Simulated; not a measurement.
## GdCo2Si2: which magnetic order is lowest

A self-consistent run ends on one state, which hangs on the start. Several orders of GdCo2Si2 are therefore started and their energies compared.

Calculated with an electronic-structure code; PBEsol with U = 6 eV on Gd f; plane-wave spin-polarised DFT, collinear, default PAW files, self-consistent single point.

## (1) Set-up

Symmetry: I4/mmm, No. 139, tetragonal system. The conventional cell has a = 3.871 Å, b = 3.871 Å, c = 9.767 Å, α = 90.00°, β = 90.00°, γ = 90.00°. Nearest to Gd lie 10 Si at 3.02 to 3.61 Å and 8 Co at 3.12 Å. Co has 4 Si at 2.26 Å and 4 Co at 2.74 Å and 4 Gd at 3.12 Å nearest. Nearest to Si lie 4 Co at 2.26 Å and 5 Si at 2.55 to 3.60 Å and 5 Gd at 3.02 to 3.61 Å. Farther neighbours are not listed.

Coordinates:

```cif
data_structure
_symmetry_space_group_name_H-M 'P 1'
_symmetry_Int_Tables_number 1
_cell_length_a 5.5982
_cell_length_b 5.5982
_cell_length_c 5.5982
_cell_angle_alpha 139.551
_cell_angle_beta 139.551
_cell_angle_gamma 58.536
_cell_volume 73.16
loop_
_atom_site_label
_atom_site_type_symbol
_atom_site_fract_x
_atom_site_fract_y
_atom_site_fract_z
_atom_site_occupancy
Gd1 Gd 0.00000 0.00000 0.00000 1
Co2 Co 0.25000 0.75000 0.50000 1
Co3 Co 0.75000 0.25000 0.50000 1
Si4 Si 0.36952 0.36952 0.00000 1
Si5 Si 0.63048 0.63048 0.00000 1
```

## (2) Run 1 (ferro +++)

A self-consistent run from these starting moments shows which magnetic state they lead to.

All moments start parallel, the simplest order.

Contents of input.yaml:

```yaml
crystal:
  lattice:
    - [-1.9353156923, 1.9353156923, 4.8835416174]
    - [1.9353156923, -1.9353156923, 4.8835416174]
    - [1.9353156923, 1.9353156923, -4.8835416174]
  atoms:
    - { symbol: Gd, position: [0.0, 0.0, 0.0], spin: 7.0 }
    - { symbol: Co, position: [0.25, 0.75, 0.5], spin: 2.0 }
    - { symbol: Co, position: [0.75, 0.25, 0.5], spin: 2.0 }
    - { symbol: Si, position: [0.36951624, 0.36951624, 0.0] }
    - { symbol: Si, position: [0.63048376, 0.63048376, 0.0] }
magnetization:
  spin_polarized: true
kpoints:
  mp_grid: { grid: [14, 14, 14] }
hamiltonian:
  xc: pbesol
  hubbard: { sites: [{ species: Gd, l: f, u_eff: 6.0 }] }
scf:
  occupations: { method: fermi_dirac, width: 0.05 }
  lower_state_search: "off"
checkpoint:
  write: ground.run
  compress: false
  write_wavefunctions: false
  write_every: 100000
```

On the command line:

```console
dft run input.yaml --threads 8 --pin off --max-ram 15360MiB --backend cpu --events-out ev --progress --plain --runs-dir out
```

Numbers of over 12 decimals in the logs are rounded to 6 here.

The program printed:

```text
basis.fft_grid_basis auto: the FFT boxes are laid along the combinations [[1, 0, 1], [0, 1, 1], [0, 0, 1]] of the cell's own vectors, 3.871, 3.871 and 5.598 Å long. The dense box has 27×27×40 points. Along the cell's own vectors, as sized, it would have 40×40×40, 2.19 times as many. Of the 16 symmetry operations that the crystal satisfies within crystal.symmetry.tolerance (time reversal apart; of a slab, those that k [...]
Gd: projections on atomic orbitals take those of the free atom [Kr 4d10] 4f7 5s2 5p6 5d1 6s2, of charge +0.00 (hamiltonian.pseudopotentials.projection_atoms); the dataset's partial waves leave at most 2.5e-4 of an orbital's norm unspanned inside its sphere
Co: projections on atomic orbitals take those of the free atom [Ne] 3s2 3p6 3d7 4s2, of charge +0.00 (hamiltonian.pseudopotentials.projection_atoms); the dataset's partial waves leave at most 1.4e-6 of an orbital's norm unspanned inside its sphere
Si: projections on atomic orbitals take those of the free atom [Ne] 3s2 3p2, of charge +0.00 (hamiltonian.pseudopotentials.projection_atoms); the dataset's partial waves leave at most 6.1e-8 of an orbital's norm unspanned inside its sphere
Engine: dft, aarch64-unknown-linux-gnu
Pseudopotentials: kind: paw
Pseudopotential: Gd, paw, valence charge 18, recommended cutoff 420 eV (normal), Gd.paw
Pseudopotential: Co, paw, valence charge 17, recommended cutoff 420 eV (normal), Co.paw
Pseudopotential: Si, paw, valence charge 4, recommended cutoff 420 eV (normal), Si.paw
Functional definition: PBEsol
  exchange = pbesol_x
  correlation = pbesol_c
Crystal: 5 atoms, lattice volume = 73.164 Å³
Basis set: ecut = 420 eV, 1453 PW (Γ), FFT grids on a1+a3, a2+a3, a3
Bands: 43, of which v1, the nominal top of the filled ones, is band 30 counted from 1 (29 counted from 0)
Symmetry: 16 space group operations
Space group: I4/mmm (ITA 139), of the structure as read, at distance tolerance 4.2e-5 Å
Magnetic group: BNS 139.531 (UNI 1191), of the structure as read, at distance tolerance 4.2e-5 Å
k-points: 244 of 2744
Non-local potential: Gd, projectors of the file, l = 0: 3, l = 1: 2, l = 2: 2, l = 3: 3
Non-local potential: Co, projectors of the file, l = 0: 3, l = 1: 2, l = 2: 3, l = 3: 1
Non-local potential: Si, projectors of the file, l = 0: 2, l = 1: 2, l = 2: 2
PAW form: soft (Blöchl's): semilocal exchange-correlation on the pseudo side does not see the compensation charge
PAW frozen core: Gd, regenerated for the run's functional, and the local potential with it (the file was generated under x = pbe(κ = 0.804, μ = 0.219515), c = pbe(β = 0.066725))
PAW frozen core: Co, regenerated for the run's functional, and the local potential with it (the file was generated under x = pbe(κ = 0.804, μ = 0.219515), c = pbe(β = 0.066725))
PAW frozen core: Si, regenerated for the run's functional, and the local potential with it (the file was generated under x = pbe(κ = 0.804, μ = 0.219515), c = pbe(β = 0.066725))
PAW one-centre angular grid: Gd, 590 points (default); XC on 64 Gauss nodes
PAW one-centre angular grid: Co, 590 points (default); XC on 64 Gauss nodes
PAW one-centre angular grid: Si, 110 points (default); XC on 64 Gauss nodes
Initial density: superposition of atomic densities (chi_scale 0.1, normalization cell, long waves kept (reshape's long-wave potential 0.00 eV rms))
Starting moments: Σ|m| = 11 μB on 3 of 5 sites
Initial wavefunctions: pseudopotential atomic-orbital guess
Functional: x = pbesol(κ = 0.804, μ = 0.123457), c = pbesol(β = 0.046)
SCF iter   1: F=—  HF=-20658.457559 eV  |F-HF|=—  |Δ(HF+E_count)|=         —  Δρ=2.01e-1 (↑1.99e-1 ↓2.01e-1)  dr2=9.82e0  dr2_m=2.31e1  M=9.713 μB ∫|m|=10.056 μB  β_m=0.30  ethr=3.10e-3  ⟨swp⟩=6.5  Hψ=81491  notcnv=0  defer=9
preconditioner: auto → Kerker (q_TF=auto, 2.640 Å⁻¹)  [metal: Δε(μ)=0.000 eV  Ē_g=9.953 eV  σ=0.050 eV  W_gap=0.00  n_scr=32 (ndim 8)  ℏωp=28.1 eV  f_vac=0.000  D(μ)=5.64/eV (n_scr^D=76)]
spin=Collinear: Kerker preconditioning applied to the charge; magnetization (m = ρ↑ − ρ↓) channel mixes plain (no charge-response kernel on spin).
SCF iter   2: F=—  HF=-20659.334359 eV  |F-HF|=—  |Δ(HF+E_count)|=   8.77e-1  Δρ=1.72e-1 (↑1.24e-1 ↓1.72e-1)  dr2=4.45e0  dr2_m=1.41e1  M=8.845 μB ∫|m|=9.158 μB  β_m=0.30  ethr=3.10e-3  ⟨swp⟩=2.9  Hψ=47207  notcnv=0  defer=1644
SCF iter   3: F=—  HF=-20659.987579 eV  |F-HF|=—  |Δ(HF+E_count)|=   6.53e-1  Δρ=1.11e-1 (↑9.99e-2 ↓1.11e-1)  dr2=5.59e-1  dr2_m=7.38e0  M=8.687 μB ∫|m|=9.046 μB  β_m=0.30  ethr=3.10e-3  ⟨swp⟩=2.4  Hψ=32801  notcnv=0  defer=1681
SCF iter   4: F=—  HF=-20660.425221 eV  |F-HF|=—  |Δ(HF+E_count)|=   4.38e-1  Δρ=8.26e-2 (↑7.83e-2 ↓8.26e-2)  dr2=1.09e-1  dr2_m=4.33e0  M=8.509 μB ∫|m|=8.863 μB  β_m=0.30  ethr=9.31e-4  ⟨swp⟩=2.8  Hψ=37490  notcnv=0  defer=1701
SCF iter   5: F=—  HF=-20660.694667 eV  |F-HF|=—  |Δ(HF+E_count)|=   2.69e-1  Δρ=6.38e-2 (↑5.95e-2 ↓6.38e-2)  dr2=8.43e-2  dr2_m=2.53e0  M=8.320 μB ∫|m|=8.666 μB  β_m=0.30  ethr=1.81e-4  ⟨swp⟩=2.8  Hψ=33957  notcnv=0  defer=1701
SCF iter   6: F=—  HF=-20660.844657 eV  |F-HF|=—  |Δ(HF+E_count)|=   1.50e-1  Δρ=5.03e-2 (↑5.03e-2 ↓4.55e-2)  dr2=2.45e-2  dr2_m=1.53e0  M=8.115 μB ∫|m|=8.464 μB  β_m=0.30  ethr=1.40e-4  ⟨swp⟩=2.8  Hψ=38804  notcnv=0  defer=1670
SCF iter   7: F=—  HF=-20660.948860 eV  |F-HF|=—  |Δ(HF+E_count)|=   1.04e-1  Δρ=4.08e-2 (↑4.08e-2 ↓3.60e-2)  dr2=2.14e-2  dr2_m=9.85e-1  M=7.960 μB ∫|m|=8.292 μB  β_m=0.30  ethr=4.08e-5  ⟨swp⟩=2.1  Hψ=33686  notcnv=0  defer=1639
SCF iter   8: F=—  HF=-20661.012599 eV  |F-HF|=—  |Δ(HF+E_count)|=   6.37e-2  Δρ=3.13e-2 (↑3.03e-2 ↓3.13e-2)  dr2=2.34e-3  dr2_m=6.35e-1  M=7.852 μB ∫|m|=8.158 μB  β_m=0.30  ethr=3.56e-5  ⟨swp⟩=2.1  Hψ=29449  notcnv=0  defer=1615
Mixer restart at iter 8: flushing history
spin-set hold released at iteration 8 (site moments contracting): the magnetisation degrees of freedom join the quasi-Newton model from the next iteration; the mixer history was flushed
SCF iter   9: F=—  HF=-20661.053921 eV  |F-HF|=—  |Δ(HF+E_count)|=   4.13e-2  Δρ=2.63e-2 (↑2.63e-2 ↓2.49e-2)  dr2=2.18e-3  dr2_m=4.38e-1  M=7.745 μB ∫|m|=8.032 μB  β_m=0.56  ethr=3.91e-6  ⟨swp⟩=2.2  Hψ=34230  notcnv=0  defer=1612
[...]
SCF iter  11: F=—  HF=-20661.159909 eV  |F-HF|=—  |Δ(HF+E_count)|=   6.80e-3  Δρ=1.48e-2 (↑1.48e-2 ↓3.96e-3)  dr2=1.69e-1  dr2_m=2.61e-2  M=7.327 μB ∫|m|=7.478 μB  β_m=0.65  ethr=3.63e-6  ⟨swp⟩=3.3  Hψ=51496  notcnv=0  defer=1526
SCF iter  12: F=—  HF=-20661.152777 eV  |F-HF|=—  |Δ(HF+E_count)|=   7.13e-3  Δρ=7.68e-3 (↑7.68e-3 ↓1.11e-3)  dr2=3.30e-2  dr2_m=9.91e-3  M=7.295 μB ∫|m|=7.412 μB  β_m=0.82  ethr=3.63e-6  ⟨swp⟩=2.2  Hψ=39885  notcnv=0  defer=1524
SCF iter  13: F=—  HF=-20661.152994 eV  |F-HF|=—  |Δ(HF+E_count)|=   2.18e-4  Δρ=1.61e-3 (↑1.61e-3 ↓8.45e-4)  dr2=7.82e-4  dr2_m=8.36e-4  M=7.234 μB ∫|m|=7.320 μB  β_m=0.71  ethr=3.63e-6  ⟨swp⟩=2.1  Hψ=35207  notcnv=0  defer=1524
SCF iter  14: F=—  HF=-20661.153085 eV  |F-HF|=—  |Δ(HF+E_count)|=   9.06e-5  Δρ=4.89e-4 (↑2.74e-4 ↓4.89e-4)  dr2=1.98e-5  dr2_m=9.58e-5  M=7.211 μB ∫|m|=7.291 μB  β_m=0.85  ethr=1.30e-6  ⟨swp⟩=2.0  Hψ=30969  notcnv=0  defer=1524
SCF iter  15: F=—  HF=-20661.153171 eV  |F-HF|=—  |Δ(HF+E_count)|=   8.60e-5  Δρ=1.54e-4 (↑1.54e-4 ↓8.60e-5)  dr2=4.83e-6  dr2_m=7.96e-6  M=7.200 μB ∫|m|=7.278 μB  β_m=0.92  ethr=3.30e-8  ⟨swp⟩=2.1  Hψ=34547  notcnv=0  defer=1524
SCF iter  16: F=—  HF=-20661.153176 eV  |F-HF|=—  |Δ(HF+E_count)|=   5.57e-6  Δρ=7.00e-5 (↑5.50e-5 ↓7.00e-5)  dr2=6.97e-6  dr2_m=2.10e-7  M=7.196 μB ∫|m|=7.274 μB  β_m=0.88  ethr=8.05e-9  ⟨swp⟩=2.0  Hψ=33893  notcnv=0  defer=1524
SCF iter  17: F=—  HF=-20661.153175 eV  |F-HF|=—  |Δ(HF+E_count)|=   8.85e-7  Δρ=1.90e-5 (↑1.90e-5 ↓1.52e-5)  dr2=5.53e-7  dr2_m=1.47e-8  M=7.196 μB ∫|m|=7.274 μB  β_m=0.92  ethr=8.05e-9  ⟨swp⟩=1.9  Hψ=24290  notcnv=0  defer=1524
SCF iter  18: F=—  HF=-20661.153175 eV  |F-HF|=—  |Δ(HF+E_count)|=   2.31e-8  Δρ=1.27e-5 (↑1.22e-5 ↓1.27e-5)  dr2=3.67e-7  dr2_m=2.78e-10  M=7.196 μB ∫|m|=7.274 μB  β_m=0.90  ethr=9.22e-10  ⟨swp⟩=2.0  Hψ=24919  notcnv=0  defer=1524
SCF iter  19: F=—  HF=-20661.153175 eV  |F-HF|=—  |Δ(HF+E_count)|=   1.71e-8  Δρ=7.74e-6 (↑7.74e-6 ↓7.41e-6)  dr2=1.34e-7  dr2_m=7.52e-11  M=7.195 μB ∫|m|=7.274 μB  β_m=0.95  ethr=6.11e-10  ⟨swp⟩=1.0  Hψ=19459  notcnv=0  defer=1524
SCF iter  20: F=-20661.153175 eV  HF=-20661.153175 eV  |F-HF|=2.15e-9  |Δ(HF+E_count)|=   1.12e-8  Δρ=1.01e-6 (↑1.01e-6 ↓8.86e-7)  dr2=2.34e-9  dr2_m=4.59e-12  M=7.195 μB ∫|m|=7.274 μB  ethr=1.67e-10  ⟨swp⟩=2.2  Hψ=37772  notcnv=0
SCF 1 converged in 20 iterations: F = -20661.153175 eV  dr2 = 2.34e-9
  greatest PAW one-centre occupation: 1.000 electrons in one spin orbital (limit 2), on the Co atom at site 2 (counted from 0), in its partial waves of l = 1
SCF converged after 20 iterations
Magnetization: 7.1955 μB (33.5977 up, 26.4023 down)
Absolute magnetization: 7.2785 μB (∫|ρ↑−ρ↓|, with the PAW one-centre terms)
Spin contamination: 0.0374 ħ² per cell (⟨S²⟩ above its minimum at these occupations)
Per-site moments (μB) at R_I (Å): [(7.061856, 1.245388), (0.00941279, 0.932295), (0.00941279, 0.932295), (-0.00773585, 0.932295), (-0.00773585, 0.932295)]
Free energy (F): -20661.153175 eV
Harris-Foulkes:  -20661.153175 eV  (|F-HF|=2.15e-9)
Internal energy: -20661.128677 eV  (E = F + TS)
E sigma→0 (E₀):  -20661.140926 eV
Entropy (-TS):   -0.024499 eV (-4.900 meV/atom)
Fermi energy:    14.984839 eV
--- Per-component energies (eV) ---
  E_band       = -533.571890
  E_kinetic    = 1408.951367
  E_local      = -9470.035653  (includes V_loc(G=0)·N_el)
  E_nonlocal   = 1249.956255
  E_hartree    = 4074.563256
  E_xc         = -664.221349
  E_vxc        = -765.175255  (∫ρ·V_xc dr)
  E_hubbard    = 0.096390  (on-site DFT+U / exact-exchange correction)
  E_vhub       = -20.867814  (the Hubbard potential's part of the band-sum identity)
  E_paw        = -10309.190316  (= ΣΔE_a)
  E_vpaw       = -1085.522097  (= ΣTr[D̂ρ^β])
  E_aug_tail   = 0.000098  (compensation charges beyond the density's cutoff)
  E_ewald      = -6952.349854
  E_core_change = 1.101131  (= ΣΔE_core)
  E_smearing   = -0.024499  (= −TS)
  E_closure    = 0.000000  (closes the sum)
  Σ components = -20661.153175   (vs F -20661.153175, Δ=0.00e0)
Occupation matrices written to <dir>
```

Elapsed: 21 s, on 8 threads of Arm Neoverse V2, shared host; peak memory 1.5 GiB.

Site moment by atom:

```
atom  site moment (μB)
 Gd1              7.06
 Co2              0.01
 Co3              0.01
 Si4             -0.01
 Si5             -0.01
```

The run ends ferromagnetic, with moments up to 7.06 μB; some typed moments fell under 0.15 μB.

## (3) Order 2, typed as antiferro q=(1/2,1/2,1/2) +−+−−+

Wavevectors q are in fractions of the reciprocal vectors of the first cell as typed.

Opposed moments come next; the k mesh has the same density, so that energies compare.

This order needs a doubled cell of 10 atoms.

input.yaml, the sections that differ from step 2:

```yaml
crystal:
  lattice:
    - [-3.8706313846, 3.8706313846, 9.7670832348]
    - [0.0, 0.0, 9.7670832348]
    - [0.0, 3.8706313846, 0.0]
  atoms:
    - { symbol: Gd, position: [0.0, 0.0, 0.0], spin: 7.0 }
    - { symbol: Gd, position: [0.5, 0.0, 0.0], spin: -7.0 }
    - { symbol: Co, position: [0.5, 0.75, 0.5], spin: 2.0 }
    - { symbol: Co, position: [0.0, 0.75, 0.5], spin: -2.0 }
    - { symbol: Co, position: [0.0, 0.25, 0.5], spin: -2.0 }
    - { symbol: Co, position: [0.5, 0.25, 0.5], spin: 2.0 }
    - { symbol: Si, position: [0.0, 0.36951624, 0.0] }
    - { symbol: Si, position: [0.5, 0.36951624, 0.0] }
    - { symbol: Si, position: [0.0, 0.63048376, 0.0] }
    - { symbol: Si, position: [0.5, 0.63048376, 0.0] }
kpoints:
  mp_grid: { grid: [7, 14, 14] }
# magnetization, hamiltonian, scf, checkpoint: as in step 2
```

The program printed:

```text
[...]
Crystal: 10 atoms, lattice volume = 146.328 Å³
Basis set: ecut = 420 eV, 2913 PW (Γ), FFT grids on a1−a2−a3, a2, a3
Bands: 86, of which v1, the nominal top of the filled ones, is band 60 counted from 1 (59 counted from 0)
Symmetry: 8 space group operations
[...]
k-points: 256 of 1372
[...]
Starting moments: Σ|m| = 22 μB on 6 of 10 sites
Starting magnetic order: antiferromagnet; a translation exchanges its spin sublattices: spin-degenerate at every k-point
[...]
the translation (0.5, 0, 0) carries every atom to within crystal.symmetry.tolerance of an atom of its element with the starting moment reversed, but both spin channels are solved: the dense FFT box has an odd point count along it
SCF iter   1: F=—  HF=-41317.599142 eV  |F-HF|=—  |Δ(HF+E_count)|=         —  Δρ=2.04e-1 (↑2.04e-1 ↓2.04e-1)  dr2=2.21e1  dr2_m=4.72e1  M=-0.000 μB ∫|m|=19.745 μB  β_m=0.30  ethr=3.10e-3  ⟨swp⟩=5.8  Hψ=167825  notcnv=0  defer=398
[...]
SCF iter  22: F=-41322.328611 eV  HF=-41322.328611 eV  |F-HF|=1.11e-8  |Δ(HF+E_count)|=   3.30e-9  Δρ=3.50e-6 (↑1.42e-6 ↓3.50e-6)  dr2=1.38e-8  dr2_m=5.21e-9  M=-0.000 μB ∫|m|=14.745 μB  ethr=8.33e-11  ⟨swp⟩=2.9  Hψ=80824  notcnv=0
SCF 1 converged in 22 iterations: F = -41322.328611 eV  dr2 = 1.38e-8
[...]
SCF converged after 22 iterations
Magnetization: -0.0001 μB (59.9999 up, 60.0001 down)
Absolute magnetization: 14.8437 μB (∫|ρ↑−ρ↓|, with the PAW one-centre terms)
[...]
Per-site moments (μB) at R_I (Å): [(7.086377, 1.245388), (-7.086375, 1.245388), (-2.495076039389974e-5, 0.932295), (-4.346664760114681e-5, 0.932295), (-4.346664760150798e-5, 0.932295), (-2.495076039418509e-5, 0.932295), (0.00488302, 0.932295), (-0.00487902, 0.932295), (0.00488302, 0.932295), (-0.00487902, 0.932295)]
Free energy (F): -41322.328611 eV
[...]
Internal energy: -41322.282433 eV  (E = F + TS)
E sigma→0 (E₀):  -41322.305522 eV
Entropy (-TS):   -0.046178 eV (-4.618 meV/atom)
Fermi energy:    14.974879 eV
[...]
Occupation matrices written to <dir>
```

Wall time 1.8 min (8 threads); peak memory 5 GiB.

Site moment by atom:

```
atom  site moment (μB)
 Gd1              7.09
 Gd2             -7.09
 Co3              0.00
 Co4              0.00
 Co5              0.00
 Co6              0.00
 Si7              0.00
 Si8              0.00
 Si9              0.00
Si10              0.00
```

The run ends antiferromagnetic, with moments up to 7.09 μB; some typed moments fell under 0.15 μB, 2.23 meV an atom below the first run in free energy.

## (4) Run 3 (antiferro q=(0,1/2,0) +−−++−)

The density is converged from the given moments; the state reached depends on that start.

This order needs a doubled cell of 10 atoms.

This run holds the same structure in another cell (a 11.196 → 5.598 Å, b 9.767 → 11.196 Å, c 3.871 → 5.598 Å, α 90.0 → 139.6°, β 69.8 → 139.6°, γ 29.3 → 58.5°).

input.yaml, the sections that differ from step 3:

```yaml
crystal:
  lattice:
    - [-1.9353156923, 1.9353156923, 4.8835416174]
    - [3.8706313846, -3.8706313846, 9.7670832348]
    - [1.9353156923, 1.9353156923, -4.8835416174]
  atoms:
    - { symbol: Gd, position: [0.0, 0.0, 0.0], spin: 7.0 }
    - { symbol: Gd, position: [0.0, 0.5, 0.0], spin: -7.0 }
    - { symbol: Co, position: [0.25, 0.375, 0.5], spin: -2.0 }
    - { symbol: Co, position: [0.25, 0.875, 0.5], spin: 2.0 }
    - { symbol: Co, position: [0.75, 0.125, 0.5], spin: 2.0 }
    - { symbol: Co, position: [0.75, 0.625, 0.5], spin: -2.0 }
    - { symbol: Si, position: [0.36951624, 0.18475812, 0.0] }
    - { symbol: Si, position: [0.36951624, 0.68475812, 0.0] }
    - { symbol: Si, position: [0.63048376, 0.31524188, 0.0] }
    - { symbol: Si, position: [0.63048376, 0.81524188, 0.0] }
kpoints:
  mp_grid: { grid: [14, 7, 14] }
# magnetization, hamiltonian, scf, checkpoint: as in step 3
```

The program printed:

```text
[...]
Crystal: 10 atoms, lattice volume = 146.328 Å³
Basis set: ecut = 420 eV, 2873 PW (Γ), FFT grids on a1+a3, a2+2a3, a3
Bands: 86, of which v1, the nominal top of the filled ones, is band 60 counted from 1 (59 counted from 0)
Symmetry: 4 space group operations
[...]
k-points: 372 of 1372
[...]
Starting moments: Σ|m| = 22 μB on 6 of 10 sites
[...]
Free energy (F): -41322.305626 eV
[...]
Internal energy: -41322.255938 eV  (E = F + TS)
E sigma→0 (E₀):  -41322.280782 eV
Entropy (-TS):   -0.049688 eV (-4.969 meV/atom)
Fermi energy:    14.991088 eV
[...]
Occupation matrices written to <dir>
[key lines of the parts left out:]
SCF converged after 18 iterations
Magnetization: 0.0000 μB (60.0000 up, 60.0000 down)
```

The job ended after 82 s (8 threads; peak memory 6.3 GiB).

Site moment by atom:

| atom | site moment (μB) |
| --- | --- |
| Gd1 | 7.06 |
| Gd2 | -7.06 |
| Co3 | 0.01 |
| Co4 | -0.01 |
| Co5 | -0.01 |
| Co6 | 0.01 |
| Si7 | 0.00 |
| Si8 | 0.00 |
| Si9 | 0.00 |
| Si10 | 0.00 |

The run ends antiferromagnetic, with moments up to 7.06 μB; some typed moments fell under 0.15 μB, 0.0725 meV an atom above the first run in free energy.

## (5) Start 4: antiferro q=(0,1/2,0) +−+−+−

This order needs a doubled cell of 10 atoms.

input.yaml, as its differences from that of step 4:

```diff
@@ -8,4 +8,4 @@
     - { symbol: Gd, position: [0.0, 0.5, 0.0], spin: -7.0 }
-    - { symbol: Co, position: [0.25, 0.375, 0.5], spin: -2.0 }
-    - { symbol: Co, position: [0.25, 0.875, 0.5], spin: 2.0 }
+    - { symbol: Co, position: [0.25, 0.375, 0.5], spin: 2.0 }
+    - { symbol: Co, position: [0.25, 0.875, 0.5], spin: -2.0 }
     - { symbol: Co, position: [0.75, 0.125, 0.5], spin: 2.0 }
```

The program printed:

```text
[...]
Crystal: 10 atoms, lattice volume = 146.328 Å³
Basis set: ecut = 420 eV, 2873 PW (Γ), FFT grids on a1+a3, a2+2a3, a3
Bands: 86, of which v1, the nominal top of the filled ones, is band 60 counted from 1 (59 counted from 0)
Symmetry: 2 space group operations
[...]
k-points: 372 of 1372 (time reversal used)
[...]
Free energy (F): -41322.305626 eV
[...]
Internal energy: -41322.255938 eV  (E = F + TS)
E sigma→0 (E₀):  -41322.280782 eV
Entropy (-TS):   -0.049688 eV (-4.969 meV/atom)
Fermi energy:    14.991066 eV
[...]
Occupation matrices written to <dir>
[key lines of the parts left out:]
SCF converged after 21 iterations
Magnetization: 0.0000 μB (60.0000 up, 60.0000 down)
```

The job ended after 2.4 min (8 threads; peak memory 6.1 GiB; 19 min of CPU time).

The run ends antiferromagnetic, with moments up to 7.06 μB; some typed moments fell under 0.15 μB, 0.0725 meV an atom above the first run in free energy.

(Part 1 of 2 ends here.)

[Logs and program files are shortened in this print: banners, set-up blocks, solver, clock and traceback lines can be left out without a mark of their own.]

[Logs are printed without paths, hosts, clocks, repeated set-up lines and the standing remarks that a program may print on its own settings, such as how far it seeks lower states.]

[Hosts, paths, dates, database ids (printed as entryN), source tags and the programs' standing remarks are cut or masked in the printed files.]

[Where a cell is said to come from a database of computed structures, the database is the Materials Project.]
